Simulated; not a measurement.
# Amorphous SiO1.8 (140 atoms): cheaper and dearer calculations compared

Aim: see how far forces, energy and pressure of amorphous SiO1.8 (140 atoms) move when the settings change, and what each change costs. A setting counts as converged where the r.m.s. difference of forces stays under 1 % of the r.m.s. force.

Program: an electronic-structure code. Level of theory: Kohn-Sham DFT, PBE, PAW (set soft_2), plane waves. Results are calculated unless marked as measured.

## (1) The starting structure

The cell holds 140 atoms: 50 Si and 90 O. Its edges and angles: a = 13.095 Å, b = 13.095 Å, c = 13.095 Å, α = 90.0°, β = 90.0°, γ = 90.0°. 140 atoms (50 Si, 90 O) placed at random at 2.1 g/cm³, melted at 5000 K for 10 ps at fixed volume with the Tersoff Si-O potential (Munetoh et al., Comput. Mater. Sci. 39, 334 (2007)). Quenched from 3800 K to 300 K at 100 K/ps and fixed volume, annealed at 2000 K for 20 ps, held 5 ps.

Before any run, some limits are plain. The quench rate of 100 K/ps is orders of magnitude faster than experiment, which tends to freeze in extra defects. The starting topology of bonds comes from the classical model, and needn't be the one that DFT or experiment would give. Only the Γ point is sampled in the main run, in a cell whose shortest periodic width is 13 Å.

## (2) Plane-wave single point

This run is the reference for what follows, at a cutoff of 420 eV.

input.yaml reads:

```yaml
crystal:
  lattice:
    - [13.0955, 0.0, 0.0]
    - [0.0, 13.0955, 0.0]
    - [0.0, 0.0, 13.0955]
  atoms:
    - { symbol: Si, position: [0.99887, 0.79146, 0.74543] }
    - { symbol: Si, position: [0.12739, 0.83423, 0.97283] }
    - { symbol: Si, position: [0.42231, 0.40978, 0.40101] }
    - { symbol: Si, position: [0.11593, 0.38853, 0.46769] }
    - { symbol: Si, position: [0.60551, 0.86112, 0.87208] }
    - { symbol: Si, position: [0.0045, 0.93683, 0.3987] }
    - { symbol: Si, position: [0.29747, 0.71576, 0.84245] }
    - { symbol: Si, position: [0.38289, 0.04269, 0.5383] }
    - { symbol: Si, position: [0.39166, 0.7503, 0.207] }
    - { symbol: Si, position: [0.86172, 0.52148, 0.24258] }
    - { symbol: Si, position: [0.52788, 0.419, 0.16983] }
    - { symbol: Si, position: [0.60782, 0.19343, 0.19334] }
    - { symbol: Si, position: [0.00997, 0.16414, 0.44266] }
    - { symbol: Si, position: [0.575, 0.97968, 0.06918] }
    - { symbol: Si, position: [0.1058, 0.60822, 0.46157] }
    - { symbol: Si, position: [0.41102, 0.96772, 0.31608] }
    - { symbol: Si, position: [0.21771, 0.16305, 0.66179] }
    - { symbol: Si, position: [0.27202, 0.55027, 0.90396] }
    - { symbol: Si, position: [0.45056, 0.46196, 0.76652] }
    - { symbol: Si, position: [0.95812, 0.70657, 0.09507] }
    - { symbol: Si, position: [0.1949, 0.64788, 0.11785] }
    - { symbol: Si, position: [0.55488, 0.22553, 0.50117] }
    - { symbol: Si, position: [0.78332, 0.8584, 0.14557] }
    - { symbol: Si, position: [0.48317, 0.78241, 0.98443] }
    - { symbol: Si, position: [0.74008, 0.71269, 0.33537] }
    - { symbol: Si, position: [0.17113, 0.62162, 0.68817] }
    - { symbol: Si, position: [0.06481, 0.41645, 0.85378] }
    - { symbol: Si, position: [0.52221, 0.60201, 0.32039] }
    - { symbol: Si, position: [0.77241, 0.13632, 0.49993] }
    - { symbol: Si, position: [0.48838, 0.53795, 0.97646] }
    - { symbol: Si, position: [0.07316, 0.2639, 0.22753] }
    - { symbol: Si, position: [0.23639, 0.8983, 0.43658] }
    [... 102 atom lines left out ...]
    - { symbol: O, position: [0.93553, 0.76886, 0.63477] }
    - { symbol: O, position: [0.56669, 0.88214, 0.75546] }
    - { symbol: O, position: [0.77786, 0.103, 0.6193] }
    - { symbol: O, position: [0.8819, 0.17136, 0.4504] }
    - { symbol: O, position: [0.07809, 0.689, 0.74138] }
    - { symbol: O, position: [0.59547, 0.96463, 0.94492] }
kpoints:
  mp_grid: { grid: [1, 1, 1] }
hamiltonian:
  xc: pbe
scf:
  occupations: { method: gaussian, width: 0.05 }
output:
  forces: true
  stress: true
  populations: true
  dos:
    method: { smearing: { sigma: 0.08 } }
    de: 0.1
    projected: { site_lists: { O: [O], Si: [Si] } }
  eigenvalues: true
  write_density: true
  write_potential: true
  volumetric_format: npy
  elf: true
```

The run is started by

```
$ dft run input.yaml --threads 8 --pin off --max-ram 15872MiB --backend cpu --events-out ev --progress --plain --runs-dir out
```

Numbers of over 12 decimals in the logs are rounded to 6 here.

Log:

```text
Engine: dft, x86_64-unknown-linux-gnu
Pseudopotentials: kind: paw
Pseudopotential: Si, paw, valence charge 4, recommended cutoff 420 eV (normal), Si.paw
Pseudopotential: O, paw, valence charge 6, recommended cutoff 420 eV (normal), O.paw
[... 5 lines on functional and potentials left out ...]
Crystal: 140 atoms, lattice volume = 2245.775 Å³
Basis set: ecut = 420 eV, 43819 PW (Γ), exchange–correlation on 180×180×180 points (8 copies of the dense FFT grid, shifted against one another)
Bands: 510, of which v1, the nominal top of the filled ones, is band 370 counted from 1 (369 counted from 0)
Symmetry: 1 space group operations
Space group: P1 (ITA 1), of the structure as read, at distance tolerance 1.3e-4 Å
k-points: 1
[... 5 lines on functional and potentials left out ...]
Initial density: superposition of atomic densities (neutral atoms: chi_scale 0, normalization atom), corrected by the library's trained network
Initial wavefunctions: pseudopotential atomic-orbital guess
Functional: x = pbe(κ = 0.804, μ = 0.219515), c = pbe(β = 0.066725)
SCF iter   1: F=—  HF=-82921.234934 eV  |F-HF|=—  |Δ(HF+E_count)|=         —  Δρ=1.29e-2  dr2=1.30e1  ethr=1.77e-3  ⟨swp⟩=6.0  Hψ=2451  notcnv=0  defer=63
preconditioner: auto → LDOS  [insulator: Δε(μ)=0.107 eV  Ē_g=14.630 eV  σ=0.050 eV  W_gap=0.87  n_scr=460 (ndim 8)  ℏωp=21.2 eV  f_vac=0.256  D(μ)=14.31/eV (n_scr^D=56)  ε∞_Penn≈3.1  β→1.0]
SCF iter   2: F=—  HF=-82921.225776 eV  |F-HF|=—  |Δ(HF+E_count)|=   9.16e-3  Δρ=2.46e-2  dr2=3.04e1  ethr=1.76e-3  ⟨swp⟩=3.0  Hψ=967  notcnv=0  defer=130  recentre
SCF iter   3: F=—  HF=-82920.203781 eV  |F-HF|=—  |Δ(HF+E_count)|=    1.02e0  Δρ=6.48e-3  dr2=2.46e0  ethr=1.76e-3  ⟨swp⟩=2.0  Hψ=512  notcnv=0  defer=130
SCF iter   4: F=—  HF=-82919.990936 eV  |F-HF|=—  |Δ(HF+E_count)|=   2.13e-1  Δρ=4.00e-3  dr2=7.45e-1  ethr=3.33e-4  ⟨swp⟩=3.0  Hψ=597  notcnv=0  defer=129
SCF iter   5: F=—  HF=-82919.930351 eV  |F-HF|=—  |Δ(HF+E_count)|=   6.06e-2  Δρ=3.03e-3  dr2=3.80e-1  ethr=1.01e-4  ⟨swp⟩=2.0  Hψ=402  notcnv=0  defer=129
SCF iter   6: F=—  HF=-82919.905970 eV  |F-HF|=—  |Δ(HF+E_count)|=   2.44e-2  Δρ=2.33e-3  dr2=2.19e-1  ethr=5.13e-5  ⟨swp⟩=2.0  Hψ=669  notcnv=0  defer=129
SCF iter   7: F=—  HF=-82919.888188 eV  |F-HF|=—  |Δ(HF+E_count)|=   1.78e-2  Δρ=1.49e-3  dr2=9.17e-2  ethr=2.96e-5  ⟨swp⟩=2.0  Hψ=859  notcnv=0  defer=129
SCF iter   8: F=—  HF=-82919.884531 eV  |F-HF|=—  |Δ(HF+E_count)|=   3.66e-3  Δρ=1.96e-3  dr2=1.47e-1  ethr=1.24e-5  ⟨swp⟩=2.0  Hψ=661  notcnv=0  defer=129
SCF iter   9: F=—  HF=-82919.883126 eV  |F-HF|=—  |Δ(HF+E_count)|=   1.40e-3  Δρ=9.73e-4  dr2=3.65e-2  ethr=1.24e-5  ⟨swp⟩=1.0  Hψ=378  notcnv=0  defer=129
SCF iter  10: F=—  HF=-82919.882916 eV  |F-HF|=—  |Δ(HF+E_count)|=   2.10e-4  Δρ=8.62e-4  dr2=3.00e-2  ethr=4.93e-6  ⟨swp⟩=2.0  Hψ=389  notcnv=0  defer=129
SCF iter  11: F=—  HF=-82919.882345 eV  |F-HF|=—  |Δ(HF+E_count)|=   5.72e-4  Δρ=4.09e-4  dr2=7.04e-3  ethr=4.05e-6  ⟨swp⟩=2.0  Hψ=379  notcnv=0  defer=129
SCF iter  12: F=—  HF=-82919.882172 eV  |F-HF|=—  |Δ(HF+E_count)|=   1.73e-4  Δρ=1.02e-4  dr2=3.53e-4  ethr=9.51e-7  ⟨swp⟩=2.0  Hψ=379  notcnv=0  defer=129
SCF iter  13: F=—  HF=-82919.882204 eV  |F-HF|=—  |Δ(HF+E_count)|=   3.24e-5  Δρ=7.10e-5  dr2=1.38e-4  ethr=4.77e-8  ⟨swp⟩=2.0  Hψ=392  notcnv=0  defer=129
SCF iter  14: F=—  HF=-82919.882201 eV  |F-HF|=—  |Δ(HF+E_count)|=   2.83e-6  Δρ=6.21e-5  dr2=1.04e-4  ethr=1.86e-8  ⟨swp⟩=2.0  Hψ=663  notcnv=0  defer=129
SCF iter  15: F=—  HF=-82919.882194 eV  |F-HF|=—  |Δ(HF+E_count)|=   6.99e-6  Δρ=3.38e-5  dr2=2.93e-5  ethr=1.40e-8  ⟨swp⟩=2.0  Hψ=660  notcnv=0  defer=129
SCF iter  16: F=—  HF=-82919.882040 eV  |F-HF|=—  |Δ(HF+E_count)|=   1.54e-4  Δρ=1.93e-5  dr2=1.15e-5  ethr=3.96e-9  ⟨swp⟩=2.0  Hψ=878  notcnv=0  defer=129
SCF iter  17: F=—  HF=-82919.882039 eV  |F-HF|=—  |Δ(HF+E_count)|=   1.21e-6  Δρ=1.04e-5  dr2=3.28e-6  ethr=1.55e-9  ⟨swp⟩=2.0  Hψ=666  notcnv=0  defer=129
SCF iter  18: F=—  HF=-82919.882039 eV  |F-HF|=—  |Δ(HF+E_count)|=   2.37e-9  Δρ=4.95e-6  dr2=6.06e-7  ethr=4.44e-10  ⟨swp⟩=2.0  Hψ=666  notcnv=0  defer=129
SCF iter  19: F=—  HF=-82919.882040 eV  |F-HF|=—  |Δ(HF+E_count)|=   2.73e-7  Δρ=2.44e-6  dr2=1.46e-7  ethr=8.19e-11  ⟨swp⟩=2.0  Hψ=746  notcnv=0  defer=129
SCF iter  20: F=-82919.882040 eV  HF=-82919.882040 eV  |F-HF|=2.19e-8  |Δ(HF+E_count)|=   1.12e-7  Δρ=1.17e-6  dr2=4.47e-8  ethr=1.35e-11  ⟨swp⟩=23.0  Hψ=4419  notcnv=0
SCF 1 converged in 20 iterations: F = -82919.882040 eV  dr2 = 4.47e-8
  greatest PAW one-centre occupation: 0.886 electrons in one spin orbital (limit 2), on the O atom at site 82 (counted from 0), in its partial waves of l = 0
WARN: The input density's exchange-correlation potential varies sharply where the density is thin. Do not read a vacuum level from v_tot or v_xc, or from such a field of the output density. On a cell that repeats whose density bears no net charge and no dipole along the vacuum's axis use v_es (v_loc + v_h of the components); [...]
SCF converged after 20 iterations
Free energy (F): -82919.882040 eV
Harris-Foulkes:  -82919.882040 eV  (|F-HF|=2.19e-8)
Internal energy: -82919.866231 eV  (E = F + TS)
E sigma→0 (E₀):  -82919.874135 eV
Entropy (-TS):   -0.015808 eV (-0.113 meV/atom)
Fermi energy:    5.015492 eV
--- Per-component energies (eV) ---
  E_band       = -4328.437164
  E_kinetic    = 18208.955072
  E_local      = -69316.805712  (includes V_loc(G=0)·N_el)
  E_nonlocal   = 5502.968025
  E_hartree    = 27775.637854
  E_xc         = -9435.166801
  E_vxc        = -10862.334703  (∫ρ·V_xc dr)
  E_paw        = -39925.432539  (= ΣΔE_a)
  E_vpaw       = -3412.725279  (= ΣTr[D̂ρ^β])
  E_aug_tail   = 0.226863  (compensation charges beyond the density's cutoff)
  E_ewald      = -15730.248993
  E_smearing   = -0.015808  (= −TS)
  E_closure    = -0.000000  (closes the sum)
  Σ components = -82919.882040   (vs F -82919.882040, Δ=0.00e0)
--- Forces (eV/Å), atoms counted from 1 ---
  atom   1  Si     0.68813955     1.14963073     1.47820763
  atom   2  Si    -0.76700930     3.65930815    -5.50380433
  atom   3  Si    -3.30103002    -0.46191839     1.42733697
  atom   4  Si     1.97329988    -2.78292750     0.31234832
  atom   5  Si    -0.88792732    -0.74112375     3.01193117
  atom   6  Si    -1.28735838    -3.02914842     0.35029498
  atom   7  Si    -1.27657827     1.17850295     5.12710431
  atom   8  Si     1.31101666     3.54807405     2.27544858
  atom   9  Si     1.76634714     2.49454431    -2.53895360
  atom  10  Si    -1.81545615    -0.41343254    -1.12266282
  atom  11  Si    -1.30247589    -0.55089613     2.40195393
  atom  12  Si     2.08539053    -0.21641897    -0.87463409
  atom  13  Si    -0.16365217     3.26243309    -2.87997937
  atom  14  Si     1.51413268    -0.71644124    -1.57174804
[...]
atom 139  O      2.64608292    -2.92049655    -1.61636137
  atom 140  O      1.54359463     2.13209561    -0.22674818
  max |Σ_I F_I| component: 7.06e-5 eV/Å
--- Stress (GPa, compression-positive) ---
        1.435417      -0.468587      -0.980432
       -0.468586       0.506125       1.147611
       -0.980432       1.147611       2.728789
  P = ⅓ Tr σ = 1.5568 GPa (15.568 kbar)
--- Band table (eV) ---
  k-point 0: bands = ["-21.2748", "-20.8644", "-20.4560", "-20.4213", [... 494 levels ...], "11.1811", "11.1938", "11.2309", "11.2517", "11.2958", "11.3337", "11.3400", "11.3650", "11.3860", "11.4413", "11.4800", "11.4845"]
--- Löwdin populations: 140 sites ---
  site symbol       q [e]
     0     Si      2.3016
     1     Si      2.4213
     2     Si      2.8017
[...]
139      O      6.7934
  spilling = 0.014398 (of n_electrons = 740.000000)
```

Wall time 21 s (8 threads of Intel Xeon Platinum 8488C (Sapphire Rapids), shared host); peak memory 3.2 GiB.

The program notes that the exchange-correlation potential is rough where the density is thin.

Read from the output:

| Property | Result |
| --- | --- |
| free energy | -82919.8820 eV |
| free energy per atom | -592.2849 eV/atom |
| SCF cycles | 20 |
| pressure | 1.557 GPa |
| r.m.s. force component | 1.824 eV/Å |
| longest force | 7.851 eV/Å |
| Fermi energy | 5.015 eV |
| levels partly filled by over 2 per cent | 2 |
| spilling of the projection | 0.0144 |

The r.m.s. force component of 1.8 eV/Å and the pressure of 1.6 GPa set the scale for the differences below.

## (3) Support functions high

With localised support functions most steps grow linearly with size, though the diagonalisation grows faster unless the density matrix is cut; this run measures error and cost at this size.

This step: Kohn-Sham DFT, PBE, PAW (set soft_2), localised support functions (high).

input.yaml, the sections that differ from step 2:

```yaml
scf:
  occupations: { method: gaussian, width: 0.05 }
  eigensolver: { kind: { support_functions: { accuracy: high } } }
  max_iter: 150
output:
  forces: true
  stress: true
  populations: true
  dos:
    method: { smearing: { sigma: 0.1 } }
    de: 0.1
    projected: { site_lists: { O: [O], Si: [Si] } }
  eigenvalues: true
# crystal, kpoints, hamiltonian: as in step 2
```

Log:

```text
Warning: scf.eigensolver.kind.support_functions: disabling space-group detection — the functions' gradient is summed over unrotated k-points, so no spatial operation reduces the k-mesh or symmetrises the density; time reversal is kept, so that k and −k are solved as one point where they differ and the mesh holds both, and exact exchange and, on two spinor components, a DFT+U term hold to it where the run has them: [...]
Warning: basis.ecutwfc = 631 eV, auto-derived: no grid that the accuracy of the support functions lays serves the files at the lower one that their records recommend; a deck with other species or settings can derive another value
settings of this run that can trade accuracy for cost: scf.eigensolver.kind.support_functions [...]
Engine: dft, x86_64-unknown-linux-gnu
Pseudopotentials: kind: paw
Pseudopotential: Si, paw, valence charge 4, recommended cutoff 420 eV (normal), Si.paw
Pseudopotential: O, paw, valence charge 6, recommended cutoff 420 eV (normal), O.paw
[... 5 lines on functional and potentials left out ...]
Error: memory limit exceeded: the `scf loop` phase needs 16.62 GiB against the run's memory maximum of 15.50 GiB; largest carriers: support functions 11.84 GiB, kept support functions 2.10 GiB, density mixer 0.96 GiB, unmodelled-tail allowance 0.47 GiB, ion tables 0.38 GiB; [...]
with nothing else changed it takes a maximum of at least 16.63 GiB, with nothing to spare, and 18.29 GiB leaves up to a tenth: --max-ram 18.29GiB where that set the maximum, else more of the term that did, and with no share typed, where 18.29 GiB is over 0.88 of the host's memory or its container's limit, [...]
```

The job ended after 2.4 s (8 threads; peak memory 0.8 GiB).

The run ended with an error.

The program's message: “Error: memory limit exceeded: the `scf loop` phase needs 16.62 GiB against the run's memory maximum of 15.50 GiB; largest carriers: support functions 11.84 GiB, kept support functions 2.10 GiB, densit …”

The refusal is over memory: the job needs 16.62 GiB where 15.50 GiB were allowed.

## (4) Support functions high

After the refusal for memory the run is tried again with basis.xc_grid typed, in the hope of saving memory. Against the reference, the basis becomes support functions and the exchange-correlation grid changes.

Edit input.yaml of step 3 so:

```diff
@@ -24 +24,3 @@
   eigenvalues: true
+basis:
+  xc_grid: 1
```

Log:

```text
Warning: scf.eigensolver.kind.support_functions: disabling space-group detection — the functions' gradient is summed over unrotated k-points, so no spatial operation reduces the k-mesh or symmetrises the density; time reversal is kept, so that k and −k are solved as one point where they differ and the mesh holds both, and exact exchange and, on two spinor components, a DFT+U term hold to it where the run has them: [...]
Warning: basis.ecutwfc = 631 eV, auto-derived: no grid that the accuracy of the support functions lays serves the files at the lower one that their records recommend; a deck with other species or settings can derive another value
Warning: support functions under the default level of basis.xc_grid: at basis.xc_grid: 1 exchange and correlation are summed on fewer points, where forces can miss the bounds of the functions' level; take no difference of energies between a run at 1 and one at another level, and run at basis.xc_grid: [...]
settings of this run that can trade accuracy for cost: scf.eigensolver.kind.support_functions [...]
Engine: dft, x86_64-unknown-linux-gnu
Pseudopotentials: kind: paw
Pseudopotential: Si, paw, valence charge 4, recommended cutoff 420 eV (normal), Si.paw
Pseudopotential: O, paw, valence charge 6, recommended cutoff 420 eV (normal), O.paw
[... 5 lines on functional and potentials left out ...]
Error: memory limit exceeded: the `scf loop` phase needs 16.55 GiB against the run's memory maximum of 15.50 GiB; largest carriers: support functions 11.84 GiB, kept support functions 2.10 GiB, density mixer 0.96 GiB, iteration grids 0.53 GiB, unmodelled-tail allowance 0.47 GiB; [...]
with nothing else changed it takes a maximum of at least 16.56 GiB, with nothing to spare, and 18.21 GiB leaves up to a tenth: --max-ram 18.21GiB where that set the maximum, else more of the term that did, and with no share typed, where 18.21 GiB is over 0.88 of the host's memory or its container's limit, [...]
```

Run time: 2.4 s. Hardware: 8 threads; peak memory 0.8 GiB.

The run ended with an error.

The program's message: “Error: memory limit exceeded: the `scf loop` phase needs 16.55 GiB against the run's memory maximum of 15.50 GiB; largest carriers: support functions 11.84 GiB, kept support functions 2.10 GiB, densit …”

The refusal is over memory: the job needs 16.55 GiB where 15.50 GiB were allowed.

## (5) Functional LDA

LDA has no gradient correction and tends to overbind.

This step: Kohn-Sham DFT, LDA, PAW (set soft_2), plane waves.

input.yaml, the sections that differ from step 4:

```yaml
hamiltonian:
  xc: lda
scf:
  occupations: { method: gaussian, width: 0.05 }
# crystal, kpoints, output: as in step 4
# basis: removed
```

Log:

```text
[...]
Crystal: 140 atoms, lattice volume = 2245.775 Å³
Basis set: ecut = 420 eV, 43819 PW (Γ)
Bands: 510, of which v1, the nominal top of the filled ones, is band 370 counted from 1 (369 counted from 0)
Symmetry: 1 space group operations
[...]
k-points: 1
[...]
SCF iter   1: F=—  HF=-80474.935945 eV  |F-HF|=—  |Δ(HF+E_count)|=         —  Δρ=1.67e-2  dr2=1.42e1  ethr=1.77e-3  ⟨swp⟩=6.0  Hψ=2465  notcnv=0  defer=64
[...]
SCF iter  17: F=—  HF=-80472.872764 eV  |F-HF|=—  |Δ(HF+E_count)|=   2.39e-8  Δρ=1.70e-6  dr2=1.10e-7  ethr=1.35e-11  ⟨swp⟩=16.0  Hψ=3201  notcnv=0
SCF iter  18: F=-80472.872764 eV  HF=-80472.872764 eV  |F-HF|=2.72e-8  |Δ(HF+E_count)|=   9.09e-9  Δρ=1.00e-6  dr2=3.49e-8  ethr=1.35e-11  ⟨swp⟩=4.0  Hψ=1446  notcnv=0
SCF 1 converged in 18 iterations: F = -80472.872764 eV  dr2 = 3.49e-8
[...]
SCF converged after 18 iterations
Free energy (F): -80472.872764 eV
[...]
Internal energy: -80472.856903 eV  (E = F + TS)
E sigma→0 (E₀):  -80472.864834 eV
Entropy (-TS):   -0.015861 eV (-0.113 meV/atom)
Fermi energy:    4.664823 eV
[...]
Σ components = -80472.872764   (vs F -80472.872764, Δ=0.00e0)
--- Forces (eV/Å), atoms counted from 1 ---
  atom   1  Si     0.71843311     1.14683318     1.53256120
  atom   2  Si    -0.66792516     3.66550301    -5.66007441
  atom   3  Si    -3.01918674    -0.35879803     1.08897207
  atom   4  Si     1.89017634    -2.60526379     0.21829831
[...]
atom 140  O      1.41476697     1.60739916     0.07340935
  max |Σ_I F_I| component: 1.31e-4 eV/Å
--- Stress (GPa, compression-positive) ---
       -4.129091      -0.555269      -1.226944
       -0.555269      -5.174360       1.034828
       -1.226944       1.034828      -2.779445
  P = ⅓ Tr σ = -4.0276 GPa (-40.276 kbar)
--- Band table (eV) ---
[...]
--- Löwdin populations: 140 sites ---
  site symbol       q [e]
     0     Si      2.3485
     1     Si      2.4603
     2     Si      2.8145
[...]
139      O      6.7709
  spilling = 0.014656 (of n_electrons = 740.000000)
```

Elapsed: 20 s, on 8 threads; peak memory 3 GiB; 2.4 min of CPU time.

Forces differ from the reference by 177 meV/Å r.m.s., 9.7 % of their size; the pressure by -5.6 GPa.

[end of part 1 of 3]

[Logs are printed without paths, hosts, clocks, repeated set-up lines and the standing remarks that a program may print on its own settings, such as how far it seeks lower states.]

[Hosts, paths, dates, database ids (printed as entryN), source tags and the programs' standing remarks are cut or masked in the printed files.]
